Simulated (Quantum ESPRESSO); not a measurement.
# ZnSe (Stilleite) under biaxial strain, [111] free, part 2 of 3

How do the gap, the valleys and the masses of ZnSe (Stilleite) change in a film strained to its substrate, grown along [111]? The cell was relaxed beforehand at this level; its volume lies 3.3 % over that of the starting entry.

Quantum ESPRESSO 7.5; DFT PBE, scalar-relativistic, plane waves, PseudoDojo norm-conserving pseudopotentials, table sr-pbe-0.4.1-standard.

So far, gap (eV): step 4 (band edges, strain +0 %) 1.16; step 6 (strain -0.005) 1.17; step 8 (strain 0.005) 1.10.

## 9. Cell, strain -1 %

The cell differs from the one that the last finished run ended in (α 60.4 → 59.3°, β 60.4 → 59.3°, γ 60.4 → 59.3°; other edges change by under 0.2 %).

The input, relax.in:

```
&control
   calculation = 'relax'
   prefix = 'x'
   outdir = './tmp'
   pseudo_dir = './pseudo'
   tprnfor = .true.
   tstress = .true.
   forc_conv_thr = 1.5d-04
   etot_conv_thr = 1.0d-06
   nstep = 40
/
&system
   ibrav = 0
   nat = 2
   ntyp = 2
   ecutwfc = 86.0
   occupations = 'smearing'
   smearing = 'gaussian'
   degauss = 0.001
/
&electrons
   conv_thr = 1.0d-10
   mixing_beta = 0.7
   electron_maxstep = 100
/
&ions
/
ATOMIC_SPECIES
 Zn     65.3800  Zn.upf
 Se     78.9710  Se.upf
CELL_PARAMETERS angstrom
     0.031155014    2.867190686    2.867190686
     2.867190686    0.031155014    2.867190686
     2.867190686    2.867190686    0.031155014
ATOMIC_POSITIONS crystal
 Zn     0.000000000   0.000000000   0.000000000
 Se     0.750000000   0.750000000   0.750000000
K_POINTS automatic
 6 6 6 0 0 0
```

The run is started by

```console
OMP_NUM_THREADS=1 mpirun -n 4 pw.x -nk 4 -in relax.in > relax.out
```

What it wrote:

```text
[banner, memory and clock lines left out]
Program PWSCF v.7.5

     Message from routine setup:
     using ibrav=0 with symmetry is DISCOURAGED, use correct ibrav instead

     G-vector sticks info

     bravais-lattice index     =            0
     lattice parameter (alat)  =       7.6627  a.u.
     unit-cell volume          =     312.9390 (a.u.)^3
     number of atoms/cell      =            2
     number of atomic types    =            2
[...]
bfgs converged in   6 scf cycles and   5 bfgs steps
     (criteria: energy <  1.0E-06 Ry, force <  1.5E-04 Ry/Bohr)

     End of BFGS Geometry Optimization

     Final energy             =    -660.6600622250 Ry

     File ./tmp/x.bfgs deleted, as requested
Begin final coordinates

ATOMIC_POSITIONS (crystal)
Zn              -0.0009062914       -0.0009062914       -0.0009062914
Se               0.7509062914        0.7509062914        0.7509062914
End final coordinates

     XML data file, charge density, pseudopotentials, collected wavefunctions
[key lines of the parts left out:]
!    total energy              =    -660.66006222 Ry
the Fermi energy is     8.6802 ev
convergence has been achieved in   3 iterations
```

The job ended after 45 s (4 MPI ranks of Arm Neoverse V2, shared host; peak memory 0.17 GiB; 3 min of CPU time).

Relaxation path:

```tsv
step	energy less that of the first step (eV)	largest force (eV/Å)
1	0.0000	0.0899
2	-0.0003	0.0719
3	-0.0006	0.0519
4	-0.0008	0.0213
5	-0.0008	0.0004
6	-0.0008	0.0003
```

The relaxed structure:

```xyz
2
Lattice="0.0312 2.8672 2.8672 2.8672 0.0312 2.8672 2.8672 2.8672 0.0312" Properties=species:S:1:pos:R:3 pbc="T T T"
Zn   -0.0052   -0.0052   -0.0052
Se    4.3294    4.3294    4.3294
```

With a free strain of +0.63 %, built into this cell, the stress on the free axis is gone.

## 10. Band edges, strain -1 %

The input, bands.in:

```
&control
  verbosity = 'high'
   calculation = 'bands'
   prefix = 'x'
   outdir = './tmp'
   pseudo_dir = './pseudo'
/
&system
  nbnd = 26
   ibrav = 0
   nat = 2
   ntyp = 2
   ecutwfc = 86.0
   occupations = 'smearing'
   smearing = 'gaussian'
   degauss = 0.001
/
&electrons
  diago_full_acc = .true.
  diago_thr_init = 1.0d-9
   conv_thr = 1.0d-10
   mixing_beta = 0.7
   electron_maxstep = 100
/
ATOMIC_SPECIES
 Zn     65.3800  Zn.upf
 Se     78.9710  Se.upf
CELL_PARAMETERS angstrom
     0.031155014    2.867190686    2.867190686
     2.867190686    0.031155014    2.867190686
     2.867190686    2.867190686    0.031155014
ATOMIC_POSITIONS crystal
 Zn    -0.000906291  -0.000906291  -0.000906291
 Se     0.750906291   0.750906291   0.750906291
K_POINTS crystal
 106
   0.000000000  0.000000000  0.000000000 1
   0.000039668  0.003650621  0.003650621 1
   0.003650621  0.000039668  0.003650621 1
   0.003650621  0.003650621  0.000039668 1
   0.002609428  0.002609428  0.005162757 1
  -0.002553329  0.002553329  0.000000000 1
   0.002609428  0.005162757  0.002609428 1
  -0.002553329  0.000000000  0.002553329 1
      [... 98 more points cut here ...]
```

The run is started by

```console
OMP_NUM_THREADS=1 mpirun -n 4 pw.x -nk 4 -in bands.in > bands.out
```

What it wrote:

```text
[banner, memory and clock lines left out]
Program PWSCF v.7.5

     Atomic positions and unit cell read from directory:
     ./tmp/x.save/

     Message from routine setup:
     using ibrav=0 with symmetry is DISCOURAGED, use correct ibrav instead

     G-vector sticks info

     bravais-lattice index     =            0
     lattice parameter (alat)  =       7.6627  a.u.
     unit-cell volume          =     312.9390 (a.u.)^3
     number of atoms/cell      =            2
     number of atomic types    =            2
     number of electrons       =        36.00
[...]
k = 0.0052 0.0000 0.0000 (  4227 PWs)   bands (ev):

[...]
19.5543  21.0969

          k = 0.0000 0.0052 0.0000 (  4227 PWs)   bands (ev):

[...]
19.5543  21.0969

          k = 0.0000 0.0000 0.0052 (  4227 PWs)   bands (ev):

[...]
19.5543  21.0969

     [... levels at further points cut ...]
          k = 0.0112-0.0112-0.0112 (  4227 PWs)   bands (ev):

[...]
-38.7632  -5.0358   1.6212   1.6280   1.6282   1.9763   1.9763   8.0293
     8.1003   8.1314   9.3482  13.8059  13.9832  13.9914  17.9943  19.5269
    19.5292  21.1157

     XML data file, pseudopotentials, collected wavefunctions
```

The job ended after 22 s (4 MPI ranks; peak memory 0.17 GiB; 87 s of CPU time).

Principal masses from central differences at 0.008 and 0.03 1/Å; none where several bands meet, where no mass tensor could be fitted or where the gap at the point is too small for a parabola; 0.04 and 0.08 1/Å away from Γ, extrapolated to zero step, since the plane-wave count jumps with k. Band extrema:

```tsv
band	point	k1	k2	k3	valleys in the zone	degeneracy	E - E_VBM (eV)	direct gap there (eV)	m1 (m_e)	m2 (m_e)	m3 (m_e)	DOS mass of one valley (m_e)	conductivity mass (m_e)	non-parabolicity (1/eV)
conduction	Γ	0	0	0	1	1	1.179	1.179	0.0909	0.0931	0.0931	0.0924	0.0924	0.85
valence	Γ	0	0	0	1	2	0	1.179	-	-	-	-	-	-
```

The gap is 1.179 eV, +19 meV against the first member of the series.

## 11. Cell, strain +1 %

The cell differs from the one that the last finished run ended in (α 59.3 → 60.7°, β 59.3 → 60.7°, γ 59.3 → 60.7°; other edges change by under 0.2 %).

relax.in: that of step 9 with these lines changed.

```diff
@@ -31,5 +31,5 @@
 CELL_PARAMETERS angstrom
-     0.031155014    2.867190686    2.867190686
-     2.867190686    0.031155014    2.867190686
-     2.867190686    2.867190686    0.031155014
+    -0.030683933    2.862645389    2.862645389
+     2.862645389   -0.030683933    2.862645389
+     2.862645389    2.862645389   -0.030683933
 ATOMIC_POSITIONS crystal
```

The run is started by

```console
OMP_NUM_THREADS=1 mpirun -n 4 pw.x -nk 4 -in relax.in > relax.out
```

What it wrote:

```text
[banner, memory and clock lines left out]
Program PWSCF v.7.5

     Message from routine setup:
     using ibrav=0 with symmetry is DISCOURAGED, use correct ibrav instead

     G-vector sticks info

     bravais-lattice index     =            0
     lattice parameter (alat)  =       7.6506  a.u.
     unit-cell volume          =     321.7037 (a.u.)^3
     number of atoms/cell      =            2
     number of atomic types    =            2
[...]
bfgs converged in   6 scf cycles and   5 bfgs steps
     (criteria: energy <  1.0E-06 Ry, force <  1.5E-04 Ry/Bohr)

     End of BFGS Geometry Optimization

     Final energy             =    -660.6600831870 Ry

     File ./tmp/x.bfgs deleted, as requested
Begin final coordinates

ATOMIC_POSITIONS (crystal)
Zn               0.0008387184        0.0008387184        0.0008387184
Se               0.7491612816        0.7491612816        0.7491612816
End final coordinates

     XML data file, charge density, pseudopotentials, collected wavefunctions
[key lines of the parts left out:]
!    total energy              =    -660.66008319 Ry
the Fermi energy is     8.1186 ev
convergence has been achieved in   3 iterations
```

It took 45 s on 4 MPI ranks; peak memory 0.17 GiB; 3 min of CPU time.

With a free strain of -0.61 %, built into this cell, the stress on the free axis is gone.

## 12. Band edges, strain +1 %

The input, bands.in:

```
&control
  verbosity = 'high'
   calculation = 'bands'
   prefix = 'x'
   outdir = './tmp'
   pseudo_dir = './pseudo'
/
&system
  nbnd = 26
   ibrav = 0
   nat = 2
   ntyp = 2
   ecutwfc = 86.0
   occupations = 'smearing'
   smearing = 'gaussian'
   degauss = 0.001
/
&electrons
  diago_full_acc = .true.
  diago_thr_init = 1.0d-9
   conv_thr = 1.0d-10
   mixing_beta = 0.7
   electron_maxstep = 100
/
ATOMIC_SPECIES
 Zn     65.3800  Zn.upf
 Se     78.9710  Se.upf
CELL_PARAMETERS angstrom
    -0.030683933    2.862645389    2.862645389
     2.862645389   -0.030683933    2.862645389
     2.862645389    2.862645389   -0.030683933
ATOMIC_POSITIONS crystal
 Zn     0.000838718   0.000838718   0.000838718
 Se     0.749161282   0.749161282   0.749161282
K_POINTS crystal
 106
   0.000000000  0.000000000  0.000000000 1
  -0.000039068  0.003644833  0.003644833 1
   0.003644833 -0.000039068  0.003644833 1
   0.003644833  0.003644833 -0.000039068 1
   0.002549661  0.002549661  0.005154573 1
  -0.002604912  0.002604912  0.000000000 1
   0.002549661  0.005154573  0.002549661 1
  -0.002604912  0.000000000  0.002604912 1
      [... 98 more points cut here ...]
```

The run is started by

```console
OMP_NUM_THREADS=1 mpirun -n 4 pw.x -nk 4 -in bands.in > bands.out
```

What it wrote:

```text
[banner, memory and clock lines left out]
Program PWSCF v.7.5

     Atomic positions and unit cell read from directory:
     ./tmp/x.save/

     Message from routine setup:
     using ibrav=0 with symmetry is DISCOURAGED, use correct ibrav instead

     G-vector sticks info

     bravais-lattice index     =            0
     lattice parameter (alat)  =       7.6506  a.u.
     unit-cell volume          =     321.7037 (a.u.)^3
     number of atoms/cell      =            2
     number of atomic types    =            2
     number of electrons       =        36.00
[...]
k = 0.0052-0.0000-0.0000 (  4349 PWs)   bands (ev):

[...]
19.0867  20.6402

          k =-0.0000 0.0052-0.0000 (  4349 PWs)   bands (ev):

[...]
19.0867  20.6402

          k =-0.0000-0.0000 0.0052 (  4349 PWs)   bands (ev):

[...]
19.0867  20.6402

     [... levels at further points cut ...]
          k = 0.0112-0.0112-0.0112 (  4347 PWs)   bands (ev):

[...]
-39.1147  -5.2758   1.3034   1.3035   1.3080   1.6311   1.6311   7.6279
     7.6649   7.7419   8.8358  13.4569  13.4640  13.6501  17.4781  19.0606
    19.0630  20.6248

     XML data file, pseudopotentials, collected wavefunctions
```

Wall time 23 s (4 MPI ranks); peak memory 0.17 GiB; 90 s of CPU time.

Principal masses from central differences at 0.008 and 0.03 1/Å; none where several bands meet, where no mass tensor could be fitted or where the gap at the point is too small for a parabola; 0.04 and 0.08 1/Å away from Γ, extrapolated to zero step, since the plane-wave count jumps with k; none for the valence maximum, since another band lies close below it and the curvature changes within a few kT or between the two step lengths. Band extrema:

```tsv
band	point	k1	k2	k3	valleys in the zone	degeneracy	E - E_VBM (eV)	direct gap there (eV)	m1 (m_e)	m2 (m_e)	m3 (m_e)	DOS mass of one valley (m_e)	conductivity mass (m_e)	non-parabolicity (1/eV)
conduction	Γ	0	0	0	1	1	1.051	1.051	0.0866	0.0866	0.0877	0.087	0.087	0.92
valence	Γ	0	0	0	1	1	0	1.051	-	-	-	-	-	-
```

The gap is 1.051 eV, -109 meV against the first member of the series.

## 13. Cell, strain -1.5 %

The cell differs from the one that the last finished run ended in (a 4.049 → 4.057 Å, b 4.049 → 4.057 Å, c 4.049 → 4.057 Å, α 60.7 → 58.9°, β 60.7 → 58.9°, γ 60.7 → 58.9°).

relax.in: that of step 11 with these lines changed.

```diff
@@ -31,5 +31,5 @@
 CELL_PARAMETERS angstrom
-    -0.030683933    2.862645389    2.862645389
-     2.862645389   -0.030683933    2.862645389
-     2.862645389    2.862645389   -0.030683933
+     0.046802546    2.868514806    2.868514806
+     2.868514806    0.046802546    2.868514806
+     2.868514806    2.868514806    0.046802546
 ATOMIC_POSITIONS crystal
```

The run is started by

```console
OMP_NUM_THREADS=1 mpirun -n 4 pw.x -nk 4 -in relax.in > relax.out
```

What it wrote:

```text
[banner, memory and clock lines left out]
Program PWSCF v.7.5

     Message from routine setup:
     using ibrav=0 with symmetry is DISCOURAGED, use correct ibrav instead

     G-vector sticks info

     bravais-lattice index     =            0
     lattice parameter (alat)  =       7.6665  a.u.
     unit-cell volume          =     310.7690 (a.u.)^3
     number of atoms/cell      =            2
     number of atomic types    =            2
[...]
bfgs converged in   6 scf cycles and   5 bfgs steps
     (criteria: energy <  1.0E-06 Ry, force <  1.5E-04 Ry/Bohr)

     End of BFGS Geometry Optimization

     Final energy             =    -660.6597236933 Ry

     File ./tmp/x.bfgs deleted, as requested
Begin final coordinates

ATOMIC_POSITIONS (crystal)
Zn              -0.0013736662       -0.0013736662       -0.0013736662
Se               0.7513736662        0.7513736662        0.7513736662
End final coordinates

     XML data file, charge density, pseudopotentials, collected wavefunctions
[key lines of the parts left out:]
!    total energy              =    -660.65972369 Ry
the Fermi energy is     8.8164 ev
convergence has been achieved in   4 iterations
```

Elapsed: 48 s, on 4 MPI ranks; peak memory 0.17 GiB.

With a free strain of +0.95 %, built into this cell, the stress on the free axis is gone.

## 14. Band edges, strain -1.5 %

The input, bands.in:

```
&control
  verbosity = 'high'
   calculation = 'bands'
   prefix = 'x'
   outdir = './tmp'
   pseudo_dir = './pseudo'
/
&system
  nbnd = 26
   ibrav = 0
   nat = 2
   ntyp = 2
   ecutwfc = 86.0
   occupations = 'smearing'
   smearing = 'gaussian'
   degauss = 0.001
/
&electrons
  diago_full_acc = .true.
  diago_thr_init = 1.0d-9
   conv_thr = 1.0d-10
   mixing_beta = 0.7
   electron_maxstep = 100
/
ATOMIC_SPECIES
 Zn     65.3800  Zn.upf
 Se     78.9710  Se.upf
CELL_PARAMETERS angstrom
     0.046802546    2.868514806    2.868514806
     2.868514806    0.046802546    2.868514806
     2.868514806    2.868514806    0.046802546
ATOMIC_POSITIONS crystal
 Zn    -0.001373666  -0.001373666  -0.001373666
 Se     0.751373666   0.751373666   0.751373666
K_POINTS crystal
 106
   0.000000000  0.000000000  0.000000000 1
   0.000059591  0.003652306  0.003652306 1
   0.003652306  0.000059591  0.003652306 1
   0.003652306  0.003652306  0.000059591 1
   0.002624708  0.002624708  0.005165141 1
  -0.002540434  0.002540434  0.000000000 1
   0.002624708  0.005165141  0.002624708 1
  -0.002540434  0.000000000  0.002540434 1
      [... 98 more points cut here ...]
```

The run is started by

```console
OMP_NUM_THREADS=1 mpirun -n 4 pw.x -nk 4 -in bands.in > bands.out
```

What it wrote:

```text
[banner, memory and clock lines left out]
Program PWSCF v.7.5

     Atomic positions and unit cell read from directory:
     ./tmp/x.save/

     Message from routine setup:
     using ibrav=0 with symmetry is DISCOURAGED, use correct ibrav instead

     G-vector sticks info

     bravais-lattice index     =            0
     lattice parameter (alat)  =       7.6665  a.u.
     unit-cell volume          =     310.7690 (a.u.)^3
     number of atoms/cell      =            2
     number of atomic types    =            2
     number of electrons       =        36.00
[...]
k = 0.0052 0.0000 0.0000 (  4159 PWs)   bands (ev):

[...]
19.6758  21.2021

          k = 0.0000 0.0052 0.0000 (  4159 PWs)   bands (ev):

[...]
19.6758  21.2021

          k = 0.0000 0.0000 0.0052 (  4159 PWs)   bands (ev):

[...]
19.6758  21.2021

     [... levels at further points cut ...]
          k = 0.0112-0.0112-0.0112 (  4167 PWs)   bands (ev):

[...]
-38.6710  -4.9739   1.7002   1.7113   1.7115   2.0641   2.0641   8.0994
     8.2220   8.2535   9.4749  13.8535  14.1206  14.1291  18.1298  19.6474
    19.6509  21.2267

     XML data file, pseudopotentials, collected wavefunctions
```

Wall time 20 s (4 MPI ranks); peak memory 0.17 GiB; 81 s of CPU time.

Principal masses from central differences at 0.008 and 0.03 1/Å; none where several bands meet, where no mass tensor could be fitted or where the gap at the point is too small for a parabola; 0.04 and 0.08 1/Å away from Γ, extrapolated to zero step, since the plane-wave count jumps with k. Band extrema:

```tsv
band	point	k1	k2	k3	valleys in the zone	degeneracy	E - E_VBM (eV)	direct gap there (eV)	m1 (m_e)	m2 (m_e)	m3 (m_e)	DOS mass of one valley (m_e)	conductivity mass (m_e)	non-parabolicity (1/eV)
conduction	Γ	0	0	0	1	1	1.184	1.184	0.0911	0.0949	0.0949	0.0936	0.0936	0.84
valence	Γ	0	0	0	1	2	0	1.184	-	-	-	-	-	-
```

The gap is 1.184 eV, +24 meV against the first member of the series.

## 15. Cell, strain +1.5 %

The cell differs from the one that the last finished run ended in (a 4.057 → 4.047 Å, b 4.057 → 4.047 Å, c 4.057 → 4.047 Å, α 58.9 → 61.1°, β 58.9 → 61.1°, γ 58.9 → 61.1°).

relax.in: that of step 13 with these lines changed.

```diff
@@ -31,5 +31,5 @@
 CELL_PARAMETERS angstrom
-     0.046802546    2.868514806    2.868514806
-     2.868514806    0.046802546    2.868514806
-     2.868514806    2.868514806    0.046802546
+    -0.046051363    2.861601372    2.861601372
+     2.861601372   -0.046051363    2.861601372
+     2.861601372    2.861601372   -0.046051363
 ATOMIC_POSITIONS crystal
```

The run is started by

```console
OMP_NUM_THREADS=1 mpirun -n 4 pw.x -nk 4 -in relax.in > relax.out
```

What it wrote:

```text
[banner, memory and clock lines left out]
Program PWSCF v.7.5

     Message from routine setup:
     using ibrav=0 with symmetry is DISCOURAGED, use correct ibrav instead

     G-vector sticks info

     bravais-lattice index     =            0
     lattice parameter (alat)  =       7.6481  a.u.
     unit-cell volume          =     323.9009 (a.u.)^3
     number of atoms/cell      =            2
     number of atomic types    =            2
[...]
bfgs converged in   6 scf cycles and   5 bfgs steps
     (criteria: energy <  1.0E-06 Ry, force <  1.5E-04 Ry/Bohr)

     End of BFGS Geometry Optimization

     Final energy             =    -660.6597765048 Ry

     File ./tmp/x.bfgs deleted, as requested
Begin final coordinates

ATOMIC_POSITIONS (crystal)
Zn               0.0012449143        0.0012449143        0.0012449143
Se               0.7487550857        0.7487550857        0.7487550857
End final coordinates

     XML data file, charge density, pseudopotentials, collected wavefunctions
[key lines of the parts left out:]
!    total energy              =    -660.65977650 Ry
the Fermi energy is     7.9745 ev
convergence has been achieved in   4 iterations
```

Wall time 49 s (4 MPI ranks); peak memory 0.17 GiB; 3.2 min of CPU time.

With a free strain of -0.91 %, built into this cell, the stress on the free axis is gone.

(Part 2 of 3 ends here.)

[Launcher and loader lines and one remark on files are left out of these logs.]

[Logs are printed without paths, hosts, clocks, repeated set-up lines and the standing remarks that a program may print on its own settings, such as how far it seeks lower states.]

[Hosts, paths, dates, database ids (printed as entryN), source tags and the programs' standing remarks are cut or masked in the printed files.]
